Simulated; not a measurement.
# CuO (Tenorite): parallel and opposed starts

Aim: find out whether CuO (Tenorite) carries moments, and which collinear order costs least.

Method: PBEsol with U = 6 eV on Cu d; plane-wave spin-polarised DFT, collinear, default PAW files, self-consistent single point.

## (1) The starting structure

Symmetry: C2/c, No. 15, monoclinic system. The conventional cell has a = 4.684 Å, b = 3.423 Å, c = 5.129 Å, α = 90.00°, β = 99.54°, γ = 90.00°. Nearest to Cu lie 4 O at 1.95 to 1.96 Å. O has 4 Cu at 1.95 to 1.96 Å nearest. Farther neighbours and most contacts between anions are not listed.

## (2) Run 1 (ferro ++)

The first start has every moment pointing the same way.

Input file input.yaml:

```yaml
crystal:
  lattice:
    - [2.34185, -1.7113, 0.0]
    - [2.34185, 1.7113, 0.0]
    - [-0.8500274268, 0.0, 5.0578693947]
  atoms:
    - { symbol: Cu, position: [0.0, 0.5, 0.0], spin: 1.0 }
    - { symbol: Cu, position: [0.5, 0.0, 0.5], spin: 1.0 }
    - { symbol: O, position: [0.5816, 0.4184, 0.25] }
    - { symbol: O, position: [0.4184, 0.5816, 0.75] }
magnetization:
  spin_polarized: true
kpoints:
  mp_grid: { grid: [12, 12, 6] }
hamiltonian:
  xc: pbesol
  hubbard: { sites: [{ species: Cu, l: d, u_eff: 6.0 }] }
scf:
  occupations: { method: fermi_dirac, width: 0.05 }
checkpoint:
  write: ground.run
  compress: false
  write_wavefunctions: false
  write_every: 100000
output:
  write_density: true
  write_potential: true
  elf: true
  volumetric_format: npy
```

On the command line:

```sh
$ dft run input.yaml --threads 4 --pin off --max-ram 8192MiB --backend cpu --events-out ev --progress --plain --runs-dir out
```

Numbers of over 12 decimals in the logs are rounded to 6 here.

Log:

```text
Cu: projections on atomic orbitals take those of the free atom [Ne] 3s2 3p6 3d10 4s1, of charge +0.00 (hamiltonian.pseudopotentials.projection_atoms); the dataset's partial waves leave at most 2.0e-6 of an orbital's norm unspanned inside its sphere
O: projections on atomic orbitals take those of the free atom [He] 2s2 2p4, of charge +0.00 (hamiltonian.pseudopotentials.projection_atoms); the dataset's partial waves leave at most 1.9e-8 of an orbital's norm unspanned inside its sphere
Engine: dft, aarch64-unknown-linux-gnu
Pseudopotentials: kind: paw
Pseudopotential: Cu, paw, valence charge 19, recommended cutoff 420 eV (normal), Cu.paw
Pseudopotential: O, paw, valence charge 6, recommended cutoff 420 eV (normal), O.paw
Functional definition: PBEsol
  exchange = pbesol_x
  correlation = pbesol_c
Crystal: 4 atoms, lattice volume = 40.540 Å³
Basis set: ecut = 420 eV, 787 PW (Γ)
Bands: 32, of which v1, the nominal top of the filled ones, is band 25 counted from 1 (24 counted from 0)
Symmetry: 4 space group operations
Space group: C2/c (ITA 15), of the structure as read, at distance tolerance 3.4e-5 Å
Magnetic group: BNS 15.85 (UNI 92), of the structure as read, at distance tolerance 3.4e-5 Å
k-points: 242 of 864
Non-local potential: Cu, projectors of the file, l = 0: 3, l = 1: 2, l = 2: 3, l = 3: 1
Non-local potential: O, projectors of the file, l = 0: 2, l = 1: 2, l = 2: 1
PAW form: soft (Blöchl's): semilocal exchange-correlation on the pseudo side does not see the compensation charge
PAW frozen core: Cu, regenerated for the run's functional, and the local potential with it (the file was generated under x = pbe(κ = 0.804, μ = 0.219515), c = pbe(β = 0.066725))
PAW frozen core: O, regenerated for the run's functional, and the local potential with it (the file was generated under x = pbe(κ = 0.804, μ = 0.219515), c = pbe(β = 0.066725))
PAW one-centre angular grid: Cu, 590 points (default); XC on 64 Gauss nodes
PAW one-centre angular grid: O, 110 points (default); XC on 64 Gauss nodes
Initial density: superposition of atomic densities (chi_scale 0.1, normalization cell, long waves kept (reshape's long-wave potential 0.00 eV rms))
Starting moments: Σ|m| = 2 μB on 2 of 4 sites
Initial wavefunctions: pseudopotential atomic-orbital guess
Functional: x = pbesol(κ = 0.804, μ = 0.123457), c = pbesol(β = 0.046)
SCF iter   1: F=—  HF=-14293.324490 eV  |F-HF|=—  |Δ(HF+E_count)|=         —  Δρ=1.19e-1 (↑7.53e-2 ↓1.19e-1)  dr2=2.05e0  dr2_m=3.01e0  M=0.440 μB ∫|m|=0.483 μB  β_m=0.30  ethr=3.10e-3  ⟨swp⟩=5.6  Hψ=54906  notcnv=0  defer=47
preconditioner: auto → Kerker (q_TF=auto, 2.825 Å⁻¹)  [metal: Δε(μ)=0.003 eV  Ē_g=14.589 eV  σ=0.050 eV  W_gap=0.02  n_scr=20 (ndim 8)  ℏωp=34.0 eV  f_vac=0.000  D(μ)=1.49/eV (n_scr^D=12)]
spin=Collinear: Kerker preconditioning applied to the charge; magnetization (m = ρ↑ − ρ↓) channel mixes plain (no charge-response kernel on spin).
SCF iter   2: F=—  HF=-14293.315861 eV  |F-HF|=—  |Δ(HF+E_count)|=   8.63e-3  Δρ=6.65e-2 (↑6.65e-2 ↓5.86e-2)  dr2=1.84e-1  dr2_m=1.31e0  M=0.532 μB ∫|m|=0.573 μB  β_m=0.30  ethr=3.10e-3  ⟨swp⟩=2.5  Hψ=24740  notcnv=0  defer=797
SCF iter   3: F=—  HF=-14293.553306 eV  |F-HF|=—  |Δ(HF+E_count)|=   2.37e-1  Δρ=4.77e-2 (↑4.77e-2 ↓3.89e-2)  dr2=6.75e-2  dr2_m=6.33e-1  M=0.558 μB ∫|m|=0.593 μB  β_m=0.30  ethr=3.67e-4  ⟨swp⟩=2.0  Hψ=25110  notcnv=0  defer=797
SCF iter   4: F=—  HF=-14293.745700 eV  |F-HF|=—  |Δ(HF+E_count)|=   1.92e-1  Δρ=3.20e-2 (↑3.20e-2 ↓2.48e-2)  dr2=2.72e-2  dr2_m=2.92e-1  M=0.593 μB ∫|m|=0.624 μB  β_m=0.30  ethr=1.35e-4  ⟨swp⟩=2.1  Hψ=27427  notcnv=0  defer=797
SCF iter   5: F=—  HF=-14293.813132 eV  |F-HF|=—  |Δ(HF+E_count)|=   6.74e-2  Δρ=2.23e-2 (↑2.23e-2 ↓1.60e-2)  dr2=1.69e-2  dr2_m=1.35e-1  M=0.619 μB ∫|m|=0.648 μB  β_m=0.30  ethr=5.44e-5  ⟨swp⟩=2.1  Hψ=25740  notcnv=0  defer=796
SCF iter   6: F=—  HF=-14293.844493 eV  |F-HF|=—  |Δ(HF+E_count)|=   3.14e-2  Δρ=1.54e-2 (↑1.54e-2 ↓1.05e-2)  dr2=1.18e-2  dr2_m=6.16e-2  M=0.645 μB ∫|m|=0.672 μB  β_m=0.30  ethr=3.39e-5  ⟨swp⟩=1.3  Hψ=16095  notcnv=0  defer=796
SCF iter   7: F=—  HF=-14293.865856 eV  |F-HF|=—  |Δ(HF+E_count)|=   2.14e-2  Δρ=1.68e-2 (↑5.35e-3 ↓1.68e-2)  dr2=4.89e-2  dr2_m=4.05e-2  M=0.626 μB ∫|m|=0.651 μB  β_m=0.30  ethr=2.35e-5  ⟨swp⟩=2.0  Hψ=25691  notcnv=0  defer=798
SCF iter   8: F=—  HF=-14293.868340 eV  |F-HF|=—  |Δ(HF+E_count)|=   2.48e-3  Δρ=6.01e-3 (↑6.01e-3 ↓5.55e-3)  dr2=5.32e-4  dr2_m=1.23e-2  M=0.675 μB ∫|m|=0.699 μB  β_m=1.00  ethr=2.35e-5  ⟨swp⟩=2.0  Hψ=26812  notcnv=0  defer=801
SCF iter   9: F=—  HF=-14293.874748 eV  |F-HF|=—  |Δ(HF+E_count)|=   6.41e-3  Δρ=1.93e-3 (↑1.93e-3 ↓1.73e-3)  dr2=5.31e-4  dr2_m=1.09e-3  M=0.714 μB ∫|m|=0.741 μB  β_m=1.00  ethr=1.06e-6  ⟨swp⟩=2.2  Hψ=26921  notcnv=0  defer=802
SCF iter  10: F=—  HF=-14293.880396 eV  |F-HF|=—  |Δ(HF+E_count)|=   5.65e-3  Δρ=2.14e-3 (↑1.78e-3 ↓2.14e-3)  dr2=1.08e-3  dr2_m=1.14e-3  M=0.754 μB ∫|m|=0.781 μB  β_m=1.00  ethr=1.06e-6  ⟨swp⟩=2.0  Hψ=19202  notcnv=0  defer=802
[...]
SCF iter  23: F=—  HF=-14294.185247 eV  |F-HF|=—  |Δ(HF+E_count)|=   8.16e-2  Δρ=3.20e-2 (↑2.42e-2 ↓3.20e-2)  dr2=9.82e-1  dr2_m=9.11e-3  M=1.990 μB ∫|m|=2.048 μB  β_m=0.30  ethr=1.19e-7  ⟨swp⟩=2.0  Hψ=28111  notcnv=0  defer=809
Mixer restart at iter 23: flushing history
spin-set hold released at iteration 23 (site moments' squared step at or under half its running peak, from the soft ceiling on): the magnetisation degrees of freedom join the quasi-Newton model from the next iteration; the mixer history was flushed
SCF iter  24: F=—  HF=-14294.075814 eV  |F-HF|=—  |Δ(HF+E_count)|=   1.09e-1  Δρ=1.10e-2 (↑1.10e-2 ↓8.39e-3)  dr2=1.35e-1  dr2_m=1.24e-3  M=1.972 μB ∫|m|=2.027 μB  β_m=0.38  ethr=1.19e-7  ⟨swp⟩=4.0  Hψ=50045  notcnv=0  defer=819
SCF iter  25: F=—  HF=-14294.063658 eV  |F-HF|=—  |Δ(HF+E_count)|=   1.22e-2  Δρ=6.37e-3 (↑6.37e-3 ↓6.32e-3)  dr2=5.50e-2  dr2_m=5.56e-4  M=1.980 μB ∫|m|=2.040 μB  β_m=0.47  ethr=1.19e-7  ⟨swp⟩=3.0  Hψ=41459  notcnv=0  defer=860
SCF iter  26: F=—  HF=-14294.052725 eV  |F-HF|=—  |Δ(HF+E_count)|=   1.09e-2  Δρ=2.49e-3 (↑1.91e-3 ↓2.49e-3)  dr2=3.42e-3  dr2_m=2.57e-4  M=1.980 μB ∫|m|=2.045 μB  β_m=0.62  ethr=1.19e-7  ⟨swp⟩=3.0  Hψ=37517  notcnv=0  defer=860
SCF iter  27: F=—  HF=-14294.053452 eV  |F-HF|=—  |Δ(HF+E_count)|=   7.28e-4  Δρ=2.02e-3 (↑7.76e-4 ↓2.02e-3)  dr2=9.92e-4  dr2_m=2.88e-4  M=1.978 μB ∫|m|=2.045 μB  β_m=0.81  ethr=1.19e-7  ⟨swp⟩=3.0  Hψ=33985  notcnv=0  defer=859
SCF iter  28: F=—  HF=-14294.054373 eV  |F-HF|=—  |Δ(HF+E_count)|=   9.21e-4  Δρ=9.28e-4 (↑1.83e-4 ↓9.28e-4)  dr2=2.20e-4  dr2_m=9.17e-5  M=1.972 μB ∫|m|=2.040 μB  β_m=0.91  ethr=1.19e-7  ⟨swp⟩=2.5  Hψ=28160  notcnv=0  defer=859
SCF iter  29: F=—  HF=-14294.054361 eV  |F-HF|=—  |Δ(HF+E_count)|=   1.15e-5  Δρ=8.82e-5 (↑5.50e-5 ↓8.82e-5)  dr2=1.99e-6  dr2_m=1.45e-6  M=1.973 μB ∫|m|=2.042 μB  β_m=0.95  ethr=1.19e-7  ⟨swp⟩=2.0  Hψ=26546  notcnv=0  defer=859
SCF iter  30: F=—  HF=-14294.054363 eV  |F-HF|=—  |Δ(HF+E_count)|=   1.45e-6  Δρ=2.99e-5 (↑1.22e-5 ↓2.99e-5)  dr2=3.76e-7  dr2_m=8.65e-8  M=1.973 μB ∫|m|=2.042 μB  β_m=0.98  ethr=3.98e-9  ⟨swp⟩=2.0  Hψ=22675  notcnv=0  defer=859
SCF iter  31: F=-14294.054363 eV  HF=-14294.054363 eV  |F-HF|=2.02e-8  |Δ(HF+E_count)|=   2.18e-7  Δρ=6.48e-6 (↑3.33e-6 ↓6.48e-6)  dr2=1.21e-8  dr2_m=4.43e-9  M=1.973 μB ∫|m|=2.042 μB  ethr=2.00e-10  ⟨swp⟩=5.3  Hψ=49607  notcnv=0
SCF 1 converged in 31 iterations: F = -14294.054363 eV  dr2 = 1.21e-8
  greatest PAW one-centre occupation: 1.000 electrons in one spin orbital (limit 2), on the Cu atom at site 1 (counted from 0), in its partial waves of l = 0
SCF converged after 31 iterations
Magnetization: 1.9728 μB (25.9864 up, 24.0136 down)
Absolute magnetization: 2.0180 μB (∫|ρ↑−ρ↓|, with the PAW one-centre terms)
Spin contamination: 0.0041 ħ² per cell (⟨S²⟩ above its minimum at these occupations)
Per-site moments (μB) at R_I (Å): [(0.627802, 0.804694), (0.627802, 0.804694), (0.327152, 0.804694), (0.327152, 0.804694)]
Free energy (F): -14294.054363 eV
Harris-Foulkes:  -14294.054363 eV  (|F-HF|=2.02e-8)
Internal energy: -14294.051410 eV  (E = F + TS)
E sigma→0 (E₀):  -14294.052886 eV
Entropy (-TS):   -0.002953 eV (-0.738 meV/atom)
Fermi energy:    11.619493 eV
--- Per-component energies (eV) ---
  E_band       = -915.770268
  E_kinetic    = 941.706944
  E_local      = -9650.930839  (includes V_loc(G=0)·N_el)
  E_nonlocal   = 880.905890
  E_hartree    = 4170.092905
  E_xc         = -320.484914
  E_vxc        = -413.503827  (∫ρ·V_xc dr)
  E_hubbard    = 1.822799  (on-site DFT+U / exact-exchange correction)
  E_vhub       = -52.551777  (the Hubbard potential's part of the band-sum identity)
  E_paw        = -3553.324836  (= ΣΔE_a)
  E_vpaw       = -961.585122  (= ΣTr[D̂ρ^β])
  E_aug_tail   = 0.005593  (compensation charges beyond the density's cutoff)
  E_ewald      = -6764.327933
  E_core_change = 0.482980  (= ΣΔE_core)
  E_smearing   = -0.002953  (= −TS)
  E_closure    = -0.000000  (closes the sum)
  Σ components = -14294.054363   (vs F -14294.054363, Δ=0.00e0)
--- Band table (eV; the first three rows and the last of 484) ---
  k-point 0 ↑: bands = [... 21 lower, 8.9468, 8.9617, 9.3611, 11.0449, 11.6260, 13.3146, 17.9232, 20.0167, ... 3 higher]
  k-point 1 ↑: bands = [... 21 lower, 8.9556, 9.0710, 9.1265, 11.0019, 11.5163, 13.7522, 17.4722, 20.6452, ... 3 higher]
  k-point 2 ↑: bands = [... 21 lower, 8.2666, 9.3524, 9.4454, 10.8975, 11.2357, 14.6828, 16.6357, 21.9648, ... 3 higher]
  k-point 241 ↓: bands = [... 21 lower, 8.6366, 9.7176, 9.7176, 12.5131, 12.5131, 17.1721, 17.1721, 21.1809, ... 3 higher]
Occupation matrices written to <dir>
```

The job ended after 50 s (4 threads of Arm Neoverse N1, shared host; peak memory 0.79 GiB; 3 min of CPU time).

Site moment by atom:

```
atom  site moment (μB)
 Cu1             0.628
 Cu2             0.628
  O3             0.327
  O4             0.327
```

The run ends ferromagnetic, with moments up to 0.628 μB.

Spin density in the ac plane of the conventional cell at fractional y = 0.250, with atoms of Cu within 0.2 Å of it.

Ten even steps from '_' (0.0 e/Å³) to '@' (2.1 e/Å³), each cell a mean:
```
____::**==__________________
____________________________
____________________________
____________________________
____________________________
____________________________
__________________::**==____
__________________::@@**____
__________________..::::____
____________________________
____________________________
____________________________
____________________________
____..::::__________________
____::@@**__________________
```
Columns run along a (4.7 Å), rows up along c (5.1 Å), edges of the conventional cell, whose origin can differ from the input's. Atoms in or near the plane, at fractional coordinates: Cu at (0.25, 0.00), Cu at (0.75, 0.50).

Valence density in the ac plane of the conventional cell at fractional y = 0.250, with atoms of Cu within 0.2 Å of it. It is the smooth field of the valence electrons, not physical close to the nuclei.

Ten steps, logarithmic in the rise over the least value, from '_' (0 e/Å³) to '@' (51 e/Å³), each cell a mean:
```
__::**@@##--..______________
__..--++--........__________
____........::::::__________
__________..----::..________
__________..::::........____
____________......::====::__
________________::++%%%%==..
________________--##@@%%==..
________________::++##++::..
::..____________..::--::....
--::..__________________..::
--::..__________________..::
::....::::..____________....
....==****--..______________
__::##@@@@++..______________
```
Columns run along a (4.7 Å), rows up along c (5.1 Å), edges of the conventional cell, whose origin can differ from the input's. Atoms in or near the plane, at fractional coordinates: Cu at (0.25, 0.00), Cu at (0.75, 0.50).

ELF in the ac plane of the conventional cell at fractional y = 0.250, with atoms of Cu within 0.2 Å of it. It is the smooth field of the valence electrons, not physical close to the nuclei.

Ten even steps from '0' (0.04) to '9' (0.82), each cell a mean:
```
12485212200000
11232146630000
21111589851001
31003799951012
21003799721111
10001466312211
00000121137631
10000001259731
44200001135312
87410011112137
99510122110269
98410122100379
85111111000268
31244210000134
11598310000001
```
Columns run along a (4.7 Å), rows up along c (5.1 Å), edges of the conventional cell, whose origin can differ from the input's. Atoms in or near the plane, at fractional coordinates: Cu at (0.25, 0.00), Cu at (0.75, 0.50).

## (3) Run 2 (antiferro +−)

Opposed moments come next; the k mesh has the same density, so that energies compare.

The shells start from the occupation matrices of the lowest run so far, in the hope that the orders share one orbital state.

Input file input.yaml:

```yaml
crystal:
  lattice:
    - [2.34185, -1.7113, 0.0]
    - [2.34185, 1.7113, 0.0]
    - [-0.8500274268, 0.0, 5.0578693947]
  atoms:
    - { symbol: Cu, position: [0.0, 0.5, 0.0], spin: 1.0 }
    - { symbol: Cu, position: [0.5, 0.0, 0.5], spin: -1.0 }
    - { symbol: O, position: [0.5816, 0.4184, 0.25] }
    - { symbol: O, position: [0.4184, 0.5816, 0.75] }
magnetization:
  spin_polarized: true
kpoints:
  mp_grid: { grid: [12, 12, 6] }
hamiltonian:
  xc: pbesol
  hubbard:
    occupation_matrices:
      a0_more:
        matrix:
          - [0.9968, -0.001, -0.0011, -0.0009, 0.0034]
          - [-0.001, 0.994, 0.0016, -0.0018, 0.0022]
          - [-0.0011, 0.0016, 0.9949, -0.0001, 0.0037]
          - [-0.0009, -0.0018, -0.0001, 0.9969, 0.0025]
          - [0.0034, 0.0022, 0.0037, 0.0025, 0.988]
      a0_less:
        matrix:
          - [0.9949, 0.0036, -0.005, 0.0004, 0.0048]
          - [0.0036, 0.6468, 0.2467, -0.1159, -0.0473]
          - [-0.005, 0.2467, 0.819, 0.0805, 0.04]
          - [0.0004, -0.1159, 0.0805, 0.9565, -0.0137]
          - [0.0048, -0.0473, 0.04, -0.0137, 0.9771]
      a1_more:
        matrix:
          - [0.9968, -0.001, 0.0011, -0.0009, -0.0034]
          - [-0.001, 0.994, -0.0016, -0.0018, -0.0022]
          - [0.0011, -0.0016, 0.9949, 0.0001, 0.0037]
          - [-0.0009, -0.0018, 0.0001, 0.9969, -0.0025]
          - [-0.0034, -0.0022, 0.0037, -0.0025, 0.988]
      a1_less:
        matrix:
          - [0.9949, 0.0036, 0.005, 0.0004, -0.0048]
          - [0.0036, 0.6468, -0.2467, -0.1159, 0.0473]
          - [0.005, -0.2467, 0.819, -0.0805, 0.04]
          - [0.0004, -0.1159, -0.0805, 0.9565, 0.0137]
          - [-0.0048, 0.0473, 0.04, 0.0137, 0.9771]
    sites:
      - { site: 0, l: d, u_eff: 6.0, starting_ns: [{ spin: up, occupation_matrix: a0_more }, { spin: down, occupation_matrix: a0_less }] }
      - { site: 1, l: d, u_eff: 6.0, starting_ns: [{ spin: up, occupation_matrix: a1_less }, { spin: down, occupation_matrix: a1_more }] }
scf:
  occupations: { method: fermi_dirac, width: 0.05 }
  lower_state_search: "off"
checkpoint:
  write: ground.run
  compress: false
  write_wavefunctions: false
  write_every: 100000
```

Log:

```text
[...]
Crystal: 4 atoms, lattice volume = 40.540 Å³
Basis set: ecut = 420 eV, 787 PW (Γ)
Bands: 32, of which v1, the nominal top of the filled ones, is band 25 counted from 1 (24 counted from 0)
Symmetry: 2 space group operations
[...]
k-points: 436 of 864
[...]
Starting moments: Σ|m| = 2 μB on 2 of 4 sites
Starting magnetic order: altermagnet, d-wave, bulk spin-momentum locking; spin-degenerate plane through Γ normal to [1 -1 0] of the run's lattice
[...]
iter 1 solved again at ethr=8.17e-4 eV; its pass at ethr=3.10e-3 eV (dr2=4.08e-1 eV) is discarded
SCF iter   1: F=—  HF=-14293.637748 eV  |F-HF|=—  |Δ(HF+E_count)|=         —  Δρ=5.55e-2 (↑5.55e-2 ↓5.55e-2)  dr2=4.09e-1  dr2_m=7.37e-1  M=0.000 μB ∫|m|=1.420 μB  β_m=0.30  ethr=8.17e-4  ⟨swp⟩=1.7  Hψ=133680  notcnv=0
[...]
spin=Collinear: Resta preconditioning applied to the charge; magnetization (m = ρ↑ − ρ↓) channel mixes plain (no charge-response kernel on spin).
SCF iter   2: F=—  HF=-14293.888207 eV  |F-HF|=—  |Δ(HF+E_count)|=   2.50e-1  Δρ=3.88e-2 (↑3.88e-2 ↓3.88e-2)  dr2=2.45e-1  dr2_m=3.34e-1  M=-0.000 μB ∫|m|=1.468 μB  β_m=0.30  ethr=8.17e-4  ⟨swp⟩=2.0  Hψ=33916  notcnv=0
[...]
SCF iter   6: F=—  HF=-14294.175571 eV  |F-HF|=—  |Δ(HF+E_count)|=   1.12e-2  Δρ=8.84e-3 (↑8.84e-3 ↓8.84e-3)  dr2=4.21e-3  dr2_m=2.75e-2  M=0.000 μB ∫|m|=1.473 μB  β_m=0.30  ethr=1.20e-5  ⟨swp⟩=2.0  Hψ=44129  notcnv=0  defer=1448
[...]
spin-set hold released at iteration 6 (site moments contracting): the magnetisation degrees of freedom join the quasi-Newton model from the next iteration; the mixer history was flushed
SCF iter   7: F=—  HF=-14294.182086 eV  |F-HF|=—  |Δ(HF+E_count)|=   6.51e-3  Δρ=6.08e-3 (↑6.08e-3 ↓6.08e-3)  dr2=7.34e-4  dr2_m=1.34e-2  M=0.000 μB ∫|m|=1.478 μB  β_m=0.63  ethr=8.42e-6  ⟨swp⟩=2.2  Hψ=36776  notcnv=0  defer=1448
[...]
SCF iter  14: F=-14294.189121 eV  HF=-14294.189121 eV  |F-HF|=1.08e-8  |Δ(HF+E_count)|=   7.48e-8  Δρ=5.67e-6 (↑5.67e-6 ↓4.37e-6)  dr2=1.83e-8  dr2_m=2.91e-9  M=0.000 μB ∫|m|=1.486 μB  ethr=2.00e-10  ⟨swp⟩=2.0  Hψ=53194  notcnv=0
SCF 1 converged in 14 iterations: F = -14294.189121 eV  dr2 = 1.83e-8
[...]
SCF converged after 14 iterations
Magnetization: 0.0000 μB (25.0000 up, 25.0000 down)
Absolute magnetization: 1.4704 μB (∫|ρ↑−ρ↓|, with the PAW one-centre terms)
[...]
Per-site moments (μB) at R_I (Å): [(0.556080, 0.804694), (-0.556077, 0.804694), (-1.3079405049306042e-6, 0.804694), (-1.3079405048805314e-6, 0.804694)]
Free energy (F): -14294.189121 eV
[...]
Internal energy: -14294.189031 eV  (E = F + TS)
E sigma→0 (E₀):  -14294.189076 eV
Entropy (-TS):   -0.000091 eV (-0.023 meV/atom)
Fermi energy:    11.674187 eV
[...]
--- Specified on-site occupations, and those of the state reported ---
  electrons in the specified blocks: 18.7298 specified, 18.7764 found
  site 1 (l=d) ↑: largest change of an orbital's occupation 0.0365; electrons 4.3943 specified, 4.4326 found; spectral distance 0.0296
  site 0 (l=d) ↓: largest change of an orbital's occupation 0.0365; electrons 4.3943 specified, 4.4326 found; spectral distance 0.0296
[...]
Occupation matrices written to <dir>
```

It took 37 s on 4 threads; peak memory 1.1 GiB.

Site moment by atom:

```
atom  site moment (μB)
 Cu1             0.556
 Cu2            -0.556
  O3             0.000
  O4             0.000
```

The run ends antiferromagnetic, with moments up to 0.556 μB, 33.7 meV an atom below the first run in free energy.

(Part 1 of 3 ends here.)

[Logs and program files are shortened in this print: banners, set-up blocks, solver, clock and traceback lines can be left out without a mark of their own.]

[Logs are printed without paths, hosts, clocks, repeated set-up lines and the standing remarks that a program may print on its own settings, such as how far it seeks lower states.]

[Hosts, paths, dates, database ids (printed as entryN), source tags and the programs' standing remarks are cut or masked in the printed files.]

[Where a cell is said to come from a database of computed structures, the database is the Materials Project.]
